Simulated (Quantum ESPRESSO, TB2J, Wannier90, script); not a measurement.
# MnHg: a test of exchange couplings that could not be completed, part 2 of 2

Aim: exchange couplings of MnHg from a Wannier model, and a test of them on the energies of other orders.

Quantum ESPRESSO, Wannier90 and TB2J; PBE, plane waves, collinear spins.

So far. Step 2 (Collinear state): The run ends ferromagnetic, in the typed pattern.

### Step 7. Couplings by TB2J

The run is started by

```
$ OMP_NUM_THREADS=1 wann2J.py --posfile POSCAR --efermi 16.3956 --kmesh 7 7 7 --elements Mn --prefix_up w_up --prefix_down w_dn --emin -11.0 --nz 60 --rcut 8 --np 1 --output_path TB2J_results > tb2j.out
```

Numbers of over 12 decimals in the logs are rounded to 6 here.

Output:

```text
TB2J version 0.9.22
Copyright (C) 2018-2026  TB2J group.
This software is distributed with the 2-Clause BSD License, without any warranty. For more details, see the LICENSE file delivered with this software.
Reading atomic structure from file ./POSCAR.
Reading Wannier90 hamiltonian: spin up.
Reading Wannier90 hamiltonian: spin down.
Starting to calculate exchange.
Using CPU for calculation.
starting to prepare eigenvalues and eigenvectors for 343 k-points...
Finished preparing eigenvalues and eigenvectors.
starting to prepare eigenvalues and eigenvectors for 343 k-points...
Finished preparing eigenvalues and eigenvectors.
A gap is found at -10.525891, set emin to it.
Green's function Calculation started.
All calculation finished. The results are in TB2J_results directory.
```

Hardware: 1 MPI rank of Arm Neoverse V2, shared host.

The first shells as TB2J gives them (meV; mean, least and largest), not tested:

```csv
pair,distance (Å),pairs,mean,least,largest
Mn-Mn,3.315,6,16.7,-6.26,35.7
Mn-Mn,4.688,12,2.53,-10.5,21.2
Mn-Mn,5.742,8,1.56,-1.07,5.08
Mn-Mn,6.630,6,-4.28,-12.6,2.63
```

### Step 8. Order ferro +

Input file order.in:

```
&control
  calculation = 'scf', prefix = 'w', outdir = './tmp', pseudo_dir = './pseudo'
/
&system
  ibrav = 0, nat = 2, ntyp = 2
  ecutwfc = 82
  occupations = 'smearing', smearing = 'fd', degauss = 0.003675
  nspin = 2
  starting_magnetization(1) = 0.350
/
&electrons
  conv_thr = 1e-07, mixing_beta = 0.25, mixing_mode = 'local-TF', electron_maxstep = 100
/
CELL_PARAMETERS angstrom
 3.31500000 0.00000000 0.00000000
 0.00000000 3.31500000 0.00000000
 0.00000000 0.00000000 3.31500000
ATOMIC_SPECIES
 Mn 1.0 Mn.upf
 Hg 1.0 Hg.upf
ATOMIC_POSITIONS crystal
 Mn 0.50000000 0.50000000 0.50000000
 Hg 0.00000000 0.00000000 0.00000000
K_POINTS automatic
 9 9 9 0 0 0
```

The run is started by

```
$ OMP_NUM_THREADS=1 mpirun -n 4 pw.x -nk 4 -in order.in > order.out
```

Output:

```text
[excerpt: banner, timings and solver notes left out]
[banner, memory and clock lines left out]
     bravais-lattice index     =            0
     lattice parameter (alat)  =       6.2644  a.u.
     unit-cell volume          =     245.8370 (a.u.)^3
     number of atoms/cell      =            2
     number of atomic types    =            2
     number of electrons       =        35.00
[...]
xc contribution           =     -91.93271767 Ry
     ewald contribution        =    -359.88400397 Ry
     total magnetization       =     3.95 Bohr mag/cell
     absolute magnetization    =     4.22 Bohr mag/cell
     convergence has been achieved in  11 iterations
     XML data file, charge density, pseudopotentials, collected wavefunctions
                                        0.00s GPU  (     601 calls)
                                        0.00s GPU  (     601 calls)
[key lines of the parts left out:]
!    total energy              =    -551.03334646 Ry
the Fermi energy is    16.3242 ev
```

It took 15 s on 4 MPI ranks; 60 s of CPU time.

The run ends ferromagnetic, with a largest moment of 3.93 μB and -0.002 eV an atom from the first run.

### Step 9. Order antiferro q=(0,1/2,1/2) +−

Input file order.in:

```
&control
  calculation = 'scf', prefix = 'w', outdir = './tmp', pseudo_dir = './pseudo'
/
&system
  ibrav = 0, nat = 4, ntyp = 3
  ecutwfc = 82
  occupations = 'smearing', smearing = 'fd', degauss = 0.003675
  nspin = 2
  starting_magnetization(1) = 0.350
  starting_magnetization(2) = -0.350
/
&electrons
  conv_thr = 1e-07, mixing_beta = 0.25, mixing_mode = 'local-TF', electron_maxstep = 100
/
CELL_PARAMETERS angstrom
 3.31500000 0.00000000 0.00000000
 0.00000000 6.63000000 0.00000000
 0.00000000 3.31500000 3.31500000
ATOMIC_SPECIES
 Mn1 1.0 Mn.upf
 Mn2 1.0 Mn.upf
 Hg 1.0 Hg.upf
ATOMIC_POSITIONS crystal
 Mn1 0.50000000 0.00000000 0.50000000
 Mn2 0.50000000 0.50000000 0.50000000
 Hg 0.00000000 0.00000000 0.00000000
 Hg 0.00000000 0.50000000 0.00000000
K_POINTS automatic
 9 9 9 0 0 0
```

Output:

```text
[excerpt: banner, timings and solver notes left out]
[banner, memory and clock lines left out]
     bravais-lattice index     =            0
     lattice parameter (alat)  =       6.2644  a.u.
     unit-cell volume          =     491.6739 (a.u.)^3
     number of atoms/cell      =            4
     number of atomic types    =            3
     number of electrons       =        70.00
[...]
xc contribution           =    -183.87458075 Ry
     ewald contribution        =    -719.76800793 Ry
     total magnetization       =    -0.00 Bohr mag/cell
     absolute magnetization    =     8.31 Bohr mag/cell
     convergence has been achieved in   9 iterations
     XML data file, charge density, pseudopotentials, collected wavefunctions
                                        0.00s GPU  (    1117 calls)
                                        0.00s GPU  (    1117 calls)
[key lines of the parts left out:]
!    total energy              =   -1102.05938029 Ry
the Fermi energy is    16.2099 ev
```

It took 2.4 min on 4 MPI ranks.

The run ends antiferromagnetic, with a largest moment of 3.95 μB and 0.023 eV an atom from the first run.

### Step 10. Order antiferro q=(1/2,1/2,1/2) +−

This run holds the same structure in another cell (a 3.315 → 6.630 Å, b 6.630 → 4.688 Å, α 45.0 → 60.0°, β 90.0 → 45.0°, γ 90.0 → 45.0°).

order.in: that of step 9 with these lines changed.

```diff
@@ -15,5 +15,5 @@
 CELL_PARAMETERS angstrom
- 3.31500000 0.00000000 0.00000000
- 0.00000000 6.63000000 0.00000000
- 0.00000000 3.31500000 3.31500000
+ 6.63000000 0.00000000 0.00000000
+ 3.31500000 3.31500000 0.00000000
+ 3.31500000 0.00000000 3.31500000
 ATOMIC_SPECIES
@@ -23,6 +23,6 @@
 ATOMIC_POSITIONS crystal
- Mn1 0.50000000 0.00000000 0.50000000
- Mn2 0.50000000 0.50000000 0.50000000
+ Mn1 0.75000000 0.50000000 0.50000000
+ Mn2 0.25000000 0.50000000 0.50000000
  Hg 0.00000000 0.00000000 0.00000000
- Hg 0.00000000 0.50000000 0.00000000
+ Hg 0.50000000 0.00000000 0.00000000
 K_POINTS automatic
```

Output:

```text
[excerpt: banner, timings and solver notes left out]
[banner, memory and clock lines left out]
     bravais-lattice index     =            0
     lattice parameter (alat)  =      12.5289  a.u.
     unit-cell volume          =     491.6739 (a.u.)^3
     number of atoms/cell      =            4
     number of atomic types    =            3
     number of electrons       =        70.00
[...]
xc contribution           =    -183.83367694 Ry
     ewald contribution        =    -719.76800793 Ry
     total magnetization       =    -0.00 Bohr mag/cell
     absolute magnetization    =     8.46 Bohr mag/cell
     convergence has been achieved in   9 iterations
     XML data file, charge density, pseudopotentials, collected wavefunctions
                                        0.00s GPU  (     554 calls)
                                        0.00s GPU  (     554 calls)
[key lines of the parts left out:]
!    total energy              =   -1102.08058032 Ry
the Fermi energy is    16.2906 ev
```

Wall time 91 s (4 MPI ranks).

The run ends antiferromagnetic, with a largest moment of 3.96 μB and -0.049 eV an atom from the first run.

### Step 11. What came out

```json
{
 "test of the couplings": "not completed"
}
```

The Wannier model misses the run's bands near the Fermi energy by more than the limits of 50 meV r.m.s. or 400 meV, so its couplings aren't tested.

[Logs and program files are shortened in this print: banners, set-up blocks, solver, clock and traceback lines can be left out without a mark of their own.]

[Logs are printed without paths, hosts, clocks, repeated set-up lines and the standing remarks that a program may print on its own settings, such as how far it seeks lower states.]

[Hosts, paths, dates, database ids (printed as entryN), source tags and the programs' standing remarks are cut or masked in the printed files.]

[Where a cell is said to come from a database of computed structures, the database is the Materials Project.]

[Lattice constants of own cells that a recipe calls measured were typed without a cited source.]

[This study's Quantum ESPRESSO runs used version 7.5.]
